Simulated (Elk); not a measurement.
## CdTe: what the settings do to the optical spectrum

Aim: to see which settings the spectrum of CdTe depends on, and what each costs. The cell comes from an older database entry, whose edges can differ from later determinations, mostly by under a per cent.

Method: DFT, PBE, all-electron APW+lo, Dirac cores, scalar-relativistic bands, independent-particle optical response without local fields, in Elk 11.2.3 (patched build).

Most raw output is cut from this account.

The database entry behind the starting cell differs from later determinations by our own check (an axis about 1.1 % short against later determinations), so it need not match the best structure at ambient conditions.

### 1. The starting structure

Symmetry: F-43m, No. 216, cubic system. Conventional cell: a = 6.410 Å, b = 6.410 Å, c = 6.410 Å, α = 90.00°, β = 90.00°, γ = 90.00°. Nearest to Te lie 4 Cd at 2.78 Å. Nearest to Cd lie 4 Te at 2.78 Å. Farther neighbours and most contacts between anions are not listed.

As a file:

```cif
data_structure
_symmetry_space_group_name_H-M 'P 1'
_symmetry_Int_Tables_number 1
_cell_length_a 4.5326
_cell_length_b 4.5326
_cell_length_c 4.5326
_cell_angle_alpha 60.000
_cell_angle_beta 60.000
_cell_angle_gamma 60.000
_cell_volume 65.84
loop_
_atom_site_label
_atom_site_type_symbol
_atom_site_fract_x
_atom_site_fract_y
_atom_site_fract_z
_atom_site_occupancy
Te1 Te 0.75000 0.75000 0.75000 1
Cd2 Cd 0.00000 0.00000 0.00000 1
```

### 2. Ground state

The self-consistent density comes first; it also tells whether there is a gap, which decides the occupations and the need for a Drude term.

This step: DFT, PBE, all-electron APW+lo, Dirac cores, scalar-relativistic bands, ground state (Elk 11.2.3 (patched build)).

elk.in

```
tasks
  0
  120

xctype
  20

nempty
  12

lorbcnd
  .true.

rgkmax
  7.0

swidth
  0.0018375

maxscl
  100

epsengy
  1e-05

sppath
  './'

avec
  0.000000000000 6.056572229426 6.056572229426
  6.056572229426 0.000000000000 6.056572229426
  6.056572229426 6.056572229426 0.000000000000

atoms
  2
  'Te.in'
  1
  0.750000000000 0.750000000000 0.750000000000   0.000 0.000 0.000
  'Cd.in'
  1
  0.000000000000 0.000000000000 0.000000000000   0.000 0.000 0.000

ngridk
  9 9 9
```

On the command line:

```sh
OMP_NUM_THREADS=4 elk
```

The job ended after 18 s (4 threads of Arm Neoverse V1, shared host; peak memory 0.07 GiB).

Numbers from this step:

- total energy: -12393 Ha
- Fermi energy: 3.833 eV
- DOS at the Fermi level: 4.98e-5 states/eV/cell
- gap on the k-mesh: 0.8494 eV
- direct gap on the mesh: 0.8494 eV

There is a gap, 0.85 eV on this mesh (points off the mesh can give less), so no carriers' term is needed.

### 3. Independent particles

With the density converged, the vertical transitions are summed over the zone.

This step: DFT, PBE, all-electron APW+lo, Dirac cores, scalar-relativistic bands, independent-particle optical response without local fields (Elk 11.2.3 (patched build)).

elk.in: that of step 2 with these lines changed.

```diff
@@ -1,4 +1,6 @@
 tasks
-  0
-  120
+  121
+
+optcomp
+  1 1
 
@@ -17,9 +19,7 @@
 swidth
-  0.0018375
+  0.0055124
 
-maxscl
-  100
-
-epsengy
-  1e-05
+wplot
+  400 100 0
+  0.0 0.51449
```

On the command line:

```sh
OMP_NUM_THREADS=4 elk
```

Run time: 1.4 s. Hardware: 4 threads; peak memory 0.03 GiB.

This step gave:

```
electronic dielectric constant ε∞, mean over x, y and z (by symmetry where fewer were run) : 9.742
```

The Im ε, E ∥ x has structure finer than the step of the table below, so its rows give means over 0.5 eV, whole bins alone (the curve runs from 0 to 14.0 eV). Peaks (eV: height): 0.84: 3.29, 1.75: 4.09, 3.43: 8.82, 4.38: 15.6, 5.11: 11.3.

Sum at mesh points, not converged in k; values under the direct gap are tails of Lorentzian lines. The Im ε, E ∥ x by photon energy; means over each step:

photon energy (eV), Im ε, E ∥ x and a bar:
```
      0.5        0.8 
      1.0        2.0 ###
      1.5        1.9 ###
      2.0        2.9 #####
      2.5        6.4 #############
      3.0        6.9 ###############
      3.5        7.8 #################
      4.0        8.5 ##################
      4.5       13.5 ##############################
      5.0       10.3 #######################
      5.5        8.8 ###################
      6.0        7.1 ###############
      6.5        5.8 ############
      7.0        4.0 ########
      7.5        3.2 ######
      8.0        2.2 ####
      8.5        1.7 ##
      9.0        1.6 ##
      9.5        1.3 ##
     10.0        1.1 #
     10.5        0.9 #
     11.0        1.0 #
     11.5        1.0 #
     12.0        0.6 
     12.5        0.7 
     13.0        0.8 
     13.5        0.7
```

### 4. Scissors of 0.25 eV

The gap is opened by hand; the transitions move up and the static response falls.

elk.in: that of step 3 with these lines changed.

```diff
@@ -25,2 +25,5 @@
 
+scissor
+  0.009187
+
 sppath
```

On the command line:

```sh
OMP_NUM_THREADS=4 elk
```

Run time: 1.4 s. Hardware: 4 threads; peak memory 0.03 GiB; 6.1 s of CPU time.

This step gave:

```
electronic dielectric constant ε∞, mean over x, y and z (by symmetry where fewer were run) : 9.037
```

The Im ε has structure finer than the step of the table below, so its rows give means over 0.25 eV, whole bins alone (the curve runs from 0 to 14.0 eV). Peaks (eV: height): base run 0.840: 3.29, 1.750: 4.09, 3.430: 8.82, 4.375: 15.6, 5.110: 11.3; scissors of 0.25 eV 1.085: 3.30, 1.995: 4.09, 3.675: 8.82, 4.620: 15.6, 5.390: 11.3.

The runs together. Table of Im ε by photon energy; means over each step:

| photon energy (eV) | base run | scissors of 0.25 eV |
| --- | --- | --- |
| 0.25 | 0.185 | 0.0969 |
| 0.50 | 0.601 | 0.245 |
| 0.75 | 2.29 | 0.643 |
| 1.00 | 1.97 | 2.33 |
| 1.25 | 0.951 | 1.99 |
| 1.50 | 1.57 | 0.972 |
| 1.75 | 3.52 | 1.58 |
| 2.00 | 2.39 | 3.53 |
| 2.25 | 4.42 | 2.40 |
| 2.50 | 6.70 | 4.43 |
| 2.75 | 6.15 | 6.71 |
| 3.00 | 6.92 | 6.16 |
| 3.25 | 8.12 | 6.92 |
| 3.50 | 7.98 | 8.13 |
| 3.75 | 6.87 | 7.98 |
| 4.00 | 7.57 | 6.87 |
| 4.25 | 13.5 | 7.56 |
| 4.50 | 14.1 | 13.5 |
| 4.75 | 10.1 | 14.1 |
| 5.00 | 10.4 | 10.1 |
| 5.25 | 10.8 | 10.4 |
| 5.50 | 8.92 | 10.8 |
| 5.75 | 6.93 | 8.92 |
| 6.00 | 7.26 | 6.93 |
| 6.25 | 6.60 | 7.26 |
| 6.50 | 5.64 | 6.61 |
| 6.75 | 5.21 | 5.64 |
| 7.00 | 3.84 | 5.21 |
| 7.25 | 3.45 | 3.84 |
| 7.50 | 3.43 | 3.45 |
| 7.75 | 2.50 | 3.43 |
| 8.00 | 2.28 | 2.50 |
| 8.25 | 1.98 | 2.28 |
| 8.50 | 1.70 | 1.99 |
| 8.75 | 1.50 | 1.70 |
| 9.00 | 1.61 | 1.50 |
| 9.25 | 1.51 | 1.61 |
| 9.50 | 1.28 | 1.51 |
| 9.75 | 1.22 | 1.28 |
| 10.00 | 1.22 | 1.22 |
| 10.25 | 0.907 | 1.22 |
| 10.50 | 0.947 | 0.908 |
| 10.75 | 0.981 | 0.948 |
| 11.00 | 0.980 | 0.982 |
| 11.25 | 1.00 | 0.981 |
| 11.50 | 0.984 | 1.00 |
| 11.75 | 0.752 | 0.984 |
| 12.00 | 0.632 | 0.753 |
| 12.25 | 0.605 | 0.632 |
| 12.50 | 0.728 | 0.606 |
| 12.75 | 0.778 | 0.729 |
| 13.00 | 0.788 | 0.778 |
| 13.25 | 0.760 | 0.789 |
| 13.50 | 0.709 | 0.761 |
| 13.75 | 0.660 | 0.710 |

ε∞ goes from 9.74 to 9.04, at about the same cost with the bands' step included (this step alone took 1.4 s, against 1.4 s).

### 5. Scissors of 0.5 eV

A scissors shift moves all empty bands up rigidly, as a cheap stand-in for the quasiparticle correction.

elk.in: that of step 4 with these lines changed.

```diff
@@ -26,3 +26,3 @@
 scissor
-  0.009187
+  0.018375
```

On the command line:

```sh
OMP_NUM_THREADS=4 elk
```

It took 1.4 s on 4 threads; peak memory 0.03 GiB.

Numbers from this step:

```
electronic dielectric constant ε∞, mean over x, y and z (by symmetry where fewer were run) : 8.477
main peak of Im epsilon, first axis                                                        : 4.860 eV
```

The Im ε has structure finer than the step of the table below, so its rows give means over 0.5 eV, whole bins alone (the curve runs from 0 to 14.0 eV). Peaks (eV: height): base run 0.84: 3.29, 1.75: 4.09, 3.43: 8.82, 4.38: 15.6, 5.11: 11.3; scissors of 0.5 eV 1.36: 3.32, 3.92: 8.82, 4.87: 15.6, 5.63: 11.3.

The runs together. Table of Im ε by photon energy; means over each step:

| photon energy (eV) | base run | scissors of 0.5 eV |
| --- | --- | --- |
| 0.5 | 0.768 | 0.146 |
| 1.0 | 1.97 | 0.836 |
| 1.5 | 1.88 | 2.01 |
| 2.0 | 2.93 | 1.91 |
| 2.5 | 6.35 | 2.95 |
| 3.0 | 6.92 | 6.37 |
| 3.5 | 7.76 | 6.93 |
| 4.0 | 8.49 | 7.77 |
| 4.5 | 13.5 | 8.49 |
| 5.0 | 10.3 | 13.5 |
| 5.5 | 8.78 | 10.3 |
| 6.0 | 7.11 | 8.79 |
| 6.5 | 5.80 | 7.11 |
| 7.0 | 4.00 | 5.81 |
| 7.5 | 3.25 | 4.00 |
| 8.0 | 2.24 | 3.25 |
| 8.5 | 1.70 | 2.24 |
| 9.0 | 1.56 | 1.71 |
| 9.5 | 1.32 | 1.57 |
| 10.0 | 1.15 | 1.32 |
| 10.5 | 0.932 | 1.15 |
| 11.0 | 0.983 | 0.934 |
| 11.5 | 0.950 | 0.984 |
| 12.0 | 0.638 | 0.952 |
| 12.5 | 0.715 | 0.639 |
| 13.0 | 0.783 | 0.716 |
| 13.5 | 0.713 | 0.784 |

ε∞ goes from 9.74 to 8.48, at about the same cost with the bands' step included (this step alone took 1.4 s, against 1.4 s).

### 6. Scissors of 0.75 eV

elk.in: that of step 5 with these lines changed.

```diff
@@ -26,3 +26,3 @@
 scissor
-  0.018375
+  0.027562
```

On the command line:

```sh
OMP_NUM_THREADS=4 elk
```

Run time: 1.4 s. Hardware: 4 threads; peak memory 0.03 GiB; 6.1 s of CPU time.

This step gave:

| Item | Value |
| --- | --- |
| electronic dielectric constant ε∞, mean over x, y and z (by symmetry where fewer were run) | 8.013 |
| main peak of Im epsilon, first axis | 5.110 eV |

The Im ε has structure finer than the step of the table below, so its rows give means over 0.25 eV, whole bins alone (the curve runs from 0 to 14.0 eV). Peaks (eV: height): base run 0.840: 3.29, 1.750: 4.09, 3.430: 8.82, 4.375: 15.6, 5.110: 11.3; scissors of 0.75 eV 1.610: 3.35, 4.165: 8.81, 5.110: 15.7, 5.880: 11.3.

The runs together. Im ε against photon energy; means over each step:

| photon energy (eV) | base run | scissors of 0.75 eV |
| --- | --- | --- |
| 0.25 | 0.185 | 0.0427 |
| 0.50 | 0.601 | 0.0928 |
| 0.75 | 2.29 | 0.164 |
| 1.00 | 1.97 | 0.298 |
| 1.25 | 0.951 | 0.687 |
| 1.50 | 1.57 | 2.35 |
| 1.75 | 3.52 | 2.02 |
| 2.00 | 2.39 | 0.996 |
| 2.25 | 4.42 | 1.60 |
| 2.50 | 6.70 | 3.56 |
| 2.75 | 6.15 | 2.41 |
| 3.00 | 6.92 | 4.44 |
| 3.25 | 8.12 | 6.72 |
| 3.50 | 7.98 | 6.17 |
| 3.75 | 6.87 | 6.93 |
| 4.00 | 7.57 | 8.13 |
| 4.25 | 13.5 | 7.99 |
| 4.50 | 14.1 | 6.88 |
| 4.75 | 10.1 | 7.59 |
| 5.00 | 10.4 | 13.5 |
| 5.25 | 10.8 | 14.1 |
| 5.50 | 8.92 | 10.1 |
| 5.75 | 6.93 | 10.4 |
| 6.00 | 7.26 | 10.8 |
| 6.25 | 6.60 | 8.92 |
| 6.50 | 5.64 | 6.93 |
| 6.75 | 5.21 | 7.26 |
| 7.00 | 3.84 | 6.61 |
| 7.25 | 3.45 | 5.65 |
| 7.50 | 3.43 | 5.21 |
| 7.75 | 2.50 | 3.84 |
| 8.00 | 2.28 | 3.46 |
| 8.25 | 1.98 | 3.43 |
| 8.50 | 1.70 | 2.50 |
| 8.75 | 1.50 | 2.28 |
| 9.00 | 1.61 | 1.99 |
| 9.25 | 1.51 | 1.71 |
| 9.50 | 1.28 | 1.50 |
| 9.75 | 1.22 | 1.61 |
| 10.00 | 1.22 | 1.52 |
| 10.25 | 0.907 | 1.28 |
| 10.50 | 0.947 | 1.23 |
| 10.75 | 0.981 | 1.22 |
| 11.00 | 0.980 | 0.909 |
| 11.25 | 1.00 | 0.949 |
| 11.50 | 0.984 | 0.983 |
| 11.75 | 0.752 | 0.982 |
| 12.00 | 0.632 | 1.00 |
| 12.25 | 0.605 | 0.985 |
| 12.50 | 0.728 | 0.754 |
| 12.75 | 0.778 | 0.633 |
| 13.00 | 0.788 | 0.606 |
| 13.25 | 0.760 | 0.730 |
| 13.50 | 0.709 | 0.779 |
| 13.75 | 0.660 | 0.790 |

ε∞ goes from 9.74 to 8.01, at about the same cost with the bands' step included (this step alone took 1.4 s, against 1.4 s).

### 7. Scissors of 1 eV

elk.in: that of step 6 with these lines changed.

```diff
@@ -26,3 +26,3 @@
 scissor
-  0.027562
+  0.036749
```

On the command line:

```sh
OMP_NUM_THREADS=4 elk
```

Run time: 1.4 s. Hardware: 4 threads; peak memory 0.03 GiB.

This step gave:

| Item | Value |
| --- | --- |
| electronic dielectric constant ε∞, mean over x, y and z (by symmetry where fewer were run) | 7.618 |
| main peak of Im epsilon, first axis | 5.360 eV |

The Im ε has structure finer than the step of the table below, so its rows give means over 0.5 eV, whole bins alone (the curve runs from 0 to 14.0 eV). Peaks (eV: height): base run 0.84: 3.29, 1.75: 4.09, 3.43: 8.82, 4.38: 15.6, 5.11: 11.3; scissors of 1 eV 1.85: 3.37, 2.77: 4.11, 4.45: 8.81, 5.35: 15.7, 6.12: 11.3.

The runs together. Im ε against photon energy; means over each step:

| photon energy (eV) | base run | scissors of 1 eV |
| --- | --- | --- |
| 0.5 | 0.768 | 0.0687 |
| 1.0 | 1.97 | 0.188 |
| 1.5 | 1.88 | 0.861 |
| 2.0 | 2.93 | 2.03 |
| 2.5 | 6.35 | 1.92 |
| 3.0 | 6.92 | 2.96 |
| 3.5 | 7.76 | 6.38 |
| 4.0 | 8.49 | 6.93 |
| 4.5 | 13.5 | 7.77 |
| 5.0 | 10.3 | 8.49 |
| 5.5 | 8.78 | 13.5 |
| 6.0 | 7.11 | 10.3 |
| 6.5 | 5.80 | 8.79 |
| 7.0 | 4.00 | 7.12 |
| 7.5 | 3.25 | 5.81 |
| 8.0 | 2.24 | 4.00 |
| 8.5 | 1.70 | 3.25 |
| 9.0 | 1.56 | 2.24 |
| 9.5 | 1.32 | 1.71 |
| 10.0 | 1.15 | 1.57 |
| 10.5 | 0.932 | 1.32 |
| 11.0 | 0.983 | 1.15 |
| 11.5 | 0.950 | 0.935 |
| 12.0 | 0.638 | 0.985 |
| 12.5 | 0.715 | 0.953 |
| 13.0 | 0.783 | 0.640 |
| 13.5 | 0.713 | 0.717 |

ε∞ goes from 9.74 to 7.62, at about the same cost with the bands' step included (this step alone took 1.4 s, against 1.4 s).

### 8. Scissors of 1.5 eV

elk.in: that of step 7 with these lines changed.

```diff
@@ -26,3 +26,3 @@
 scissor
-  0.036749
+  0.055124
```

On the command line:

```sh
OMP_NUM_THREADS=4 elk
```

Run time: 1.4 s. Hardware: 4 threads; peak memory 0.03 GiB.

Numbers from this step:

| Property | Result |
| --- | --- |
| electronic dielectric constant ε∞, mean over x, y and z (by symmetry where fewer were run) | 6.970 |
| main peak of Im epsilon, first axis | 5.859 eV |

The Im ε has structure finer than the step of the table below, so its rows give means over 0.5 eV, whole bins alone (the curve runs from 0 to 14.0 eV). Peaks (eV: height): base run 0.84: 3.29, 1.75: 4.09, 3.43: 8.82, 4.38: 15.6, 5.11: 11.3; scissors of 1.5 eV 2.35: 3.38, 3.25: 4.14, 4.93: 8.84, 5.84: 15.6, 6.61: 11.3.

The runs together. Table of Im ε by photon energy; means over each step:

| photon energy (eV) | base run | scissors of 1.5 eV |
| --- | --- | --- |
| 0.5 | 0.768 | 0.0416 |
| 1.0 | 1.97 | 0.0970 |
| 1.5 | 1.88 | 0.208 |
| 2.0 | 2.93 | 0.880 |
| 2.5 | 6.35 | 2.04 |
| 3.0 | 6.92 | 1.93 |
| 3.5 | 7.76 | 2.97 |
| 4.0 | 8.49 | 6.39 |
| 4.5 | 13.5 | 6.94 |
| 5.0 | 10.3 | 7.78 |
| 5.5 | 8.78 | 8.50 |
| 6.0 | 7.11 | 13.5 |
| 6.5 | 5.80 | 10.3 |
| 7.0 | 4.00 | 8.79 |
| 7.5 | 3.25 | 7.12 |
| 8.0 | 2.24 | 5.81 |
| 8.5 | 1.70 | 4.01 |
| 9.0 | 1.56 | 3.26 |
| 9.5 | 1.32 | 2.25 |
| 10.0 | 1.15 | 1.71 |
| 10.5 | 0.932 | 1.57 |
| 11.0 | 0.983 | 1.32 |
| 11.5 | 0.950 | 1.15 |
| 12.0 | 0.638 | 0.936 |
| 12.5 | 0.715 | 0.986 |
| 13.0 | 0.783 | 0.953 |
| 13.5 | 0.713 | 0.640 |

ε∞ goes from 9.74 to 6.97, at about the same cost with the bands' step included (this step alone took 1.4 s, against 1.4 s).

### 9. Scissors of 2 eV

elk.in: that of step 8 with these lines changed.

```diff
@@ -26,3 +26,3 @@
 scissor
-  0.055124
+  0.073499
```

On the command line:

```sh
OMP_NUM_THREADS=4 elk
```

Elapsed: 1.4 s, on 4 threads; peak memory 0.03 GiB.

This step gave:

- electronic dielectric constant ε∞, mean over x, y and z (by symmetry where fewer were run): 6.456
- main peak of Im epsilon, first axis: 6.360 eV

The Im ε has structure finer than the step of the table below, so its rows give means over 0.25 eV, whole bins alone (the curve runs from 0 to 14.0 eV). Peaks (eV: height): base run 0.840: 3.29, 1.750: 4.09, 3.430: 8.82, 4.375: 15.6, 5.110: 11.3; scissors of 2 eV 2.835: 3.36, 3.745: 4.13, 5.425: 8.84, 6.370: 15.6, 7.140: 11.3.

The runs together. The Im ε by photon energy; means over each step:

| photon energy (eV) | base run | scissors of 2 eV |
| --- | --- | --- |
| 0.25 | 0.185 | 0.0138 |
| 0.50 | 0.601 | 0.0281 |
| 0.75 | 2.29 | 0.0438 |
| 1.00 | 1.97 | 0.0617 |
| 1.25 | 0.951 | 0.0833 |
| 1.50 | 1.57 | 0.111 |
| 1.75 | 3.52 | 0.150 |
| 2.00 | 2.39 | 0.213 |
| 2.25 | 4.42 | 0.340 |
| 2.50 | 6.70 | 0.721 |
| 2.75 | 6.15 | 2.39 |
| 3.00 | 6.92 | 2.05 |
| 3.25 | 8.12 | 1.02 |
| 3.50 | 7.98 | 1.63 |
| 3.75 | 6.87 | 3.57 |
| 4.00 | 7.57 | 2.44 |
| 4.25 | 13.5 | 4.46 |
| 4.50 | 14.1 | 6.74 |
| 4.75 | 10.1 | 6.18 |
| 5.00 | 10.4 | 6.94 |
| 5.25 | 10.8 | 8.15 |
| 5.50 | 8.92 | 8.00 |
| 5.75 | 6.93 | 6.89 |
| 6.00 | 7.26 | 7.58 |
| 6.25 | 6.60 | 13.5 |
| 6.50 | 5.64 | 14.1 |
| 6.75 | 5.21 | 10.1 |
| 7.00 | 3.84 | 10.4 |
| 7.25 | 3.45 | 10.8 |
| 7.50 | 3.43 | 8.93 |
| 7.75 | 2.50 | 6.94 |
| 8.00 | 2.28 | 7.26 |
| 8.25 | 1.98 | 6.62 |
| 8.50 | 1.70 | 5.65 |
| 8.75 | 1.50 | 5.22 |
| 9.00 | 1.61 | 3.85 |
| 9.25 | 1.51 | 3.46 |
| 9.50 | 1.28 | 3.44 |
| 9.75 | 1.22 | 2.51 |
| 10.00 | 1.22 | 2.29 |
| 10.25 | 0.907 | 1.99 |
| 10.50 | 0.947 | 1.71 |
| 10.75 | 0.981 | 1.50 |
| 11.00 | 0.980 | 1.62 |
| 11.25 | 1.00 | 1.52 |
| 11.50 | 0.984 | 1.28 |
| 11.75 | 0.752 | 1.23 |
| 12.00 | 0.632 | 1.22 |
| 12.25 | 0.605 | 0.912 |
| 12.50 | 0.728 | 0.951 |
| 12.75 | 0.778 | 0.985 |
| 13.00 | 0.788 | 0.984 |
| 13.25 | 0.760 | 1.01 |
| 13.50 | 0.709 | 0.987 |
| 13.75 | 0.660 | 0.756 |

ε∞ goes from 9.74 to 6.46, at about the same cost with the bands' step included (this step alone took 1.4 s, against 1.4 s).

### 10. Scissors of 3 eV

elk.in: that of step 9 with these lines changed.

```diff
@@ -26,3 +26,3 @@
 scissor
-  0.073499
+  0.110248
```

On the command line:

```sh
OMP_NUM_THREADS=4 elk
```

It took 1.4 s on 4 threads; peak memory 0.03 GiB; 6.1 s of CPU time.

Numbers from this step:

| Quantity | Value |
| --- | --- |
| electronic dielectric constant ε∞, mean over x, y and z (by symmetry where fewer were run) | 5.677 |
| main peak of Im epsilon, first axis | 7.359 eV |

The Im ε has structure finer than the step of the table below, so its rows give means over 0.5 eV, whole bins alone (the curve runs from 0 to 14.0 eV). Peaks (eV: height): base run 0.84: 3.29, 1.75: 4.09, 3.43: 8.82, 4.38: 15.6, 5.11: 11.3; scissors of 3 eV 3.85: 3.40, 4.76: 4.14, 6.44: 8.84, 7.35: 15.7, 8.12: 11.3.

The runs together. The Im ε by photon energy; means over each step:

| photon energy (eV) | base run | scissors of 3 eV |
| --- | --- | --- |
| 0.5 | 0.768 | 0.0156 |
| 1.0 | 1.97 | 0.0328 |
| 1.5 | 1.88 | 0.0537 |
| 2.0 | 2.93 | 0.0824 |
| 2.5 | 6.35 | 0.129 |
| 3.0 | 6.92 | 0.234 |
| 3.5 | 7.76 | 0.900 |
| 4.0 | 8.49 | 2.06 |
| 4.5 | 13.5 | 1.95 |
| 5.0 | 10.3 | 2.98 |
| 5.5 | 8.78 | 6.40 |
| 6.0 | 7.11 | 6.95 |
| 6.5 | 5.80 | 7.79 |
| 7.0 | 4.00 | 8.51 |
| 7.5 | 3.25 | 13.5 |
| 8.0 | 2.24 | 10.3 |
| 8.5 | 1.70 | 8.80 |
| 9.0 | 1.56 | 7.13 |
| 9.5 | 1.32 | 5.82 |
| 10.0 | 1.15 | 4.01 |
| 10.5 | 0.932 | 3.26 |
| 11.0 | 0.983 | 2.25 |
| 11.5 | 0.950 | 1.71 |
| 12.0 | 0.638 | 1.57 |
| 12.5 | 0.715 | 1.33 |
| 13.0 | 0.783 | 1.15 |
| 13.5 | 0.713 | 0.938 |

ε∞ goes from 9.74 to 5.68, at about the same cost with the bands' step included (this step alone took 1.4 s, against 1.4 s).

### 11. RPA with local fields

The induced potential is part of this response.

This step: DFT, PBE, all-electron APW+lo, Dirac cores, scalar-relativistic bands, RPA, optical limit (Elk 11.2.3 (patched build)).

elk.in: that of step 10 with these lines changed.

```diff
@@ -1,3 +1,9 @@
 tasks
-  121
+  320
+
+fxctype
+  1
+
+gmaxrf
+  2.0
 
@@ -25,5 +31,2 @@
 
-scissor
-  0.110248
-
 sppath
```

On the command line:

```sh
OMP_NUM_THREADS=4 elk
```

It took 4.4 min on 4 threads; peak memory 0.12 GiB.

Numbers from this step:

| Quantity | Value |
| --- | --- |
| electronic dielectric constant ε∞, mean over x, y and z (by symmetry where fewer were run) | 8.787 |

(Continued in part 2 of 2.)

[Machine, clock and banner lines and Python warnings are left out of the logs.]

[Logs are printed without paths, hosts, clocks, repeated set-up lines and the standing remarks that a program may print on its own settings, such as how far it seeks lower states.]

[Hosts, paths, dates, database ids (printed as entryN), source tags and the programs' standing remarks are cut or masked in the printed files.]
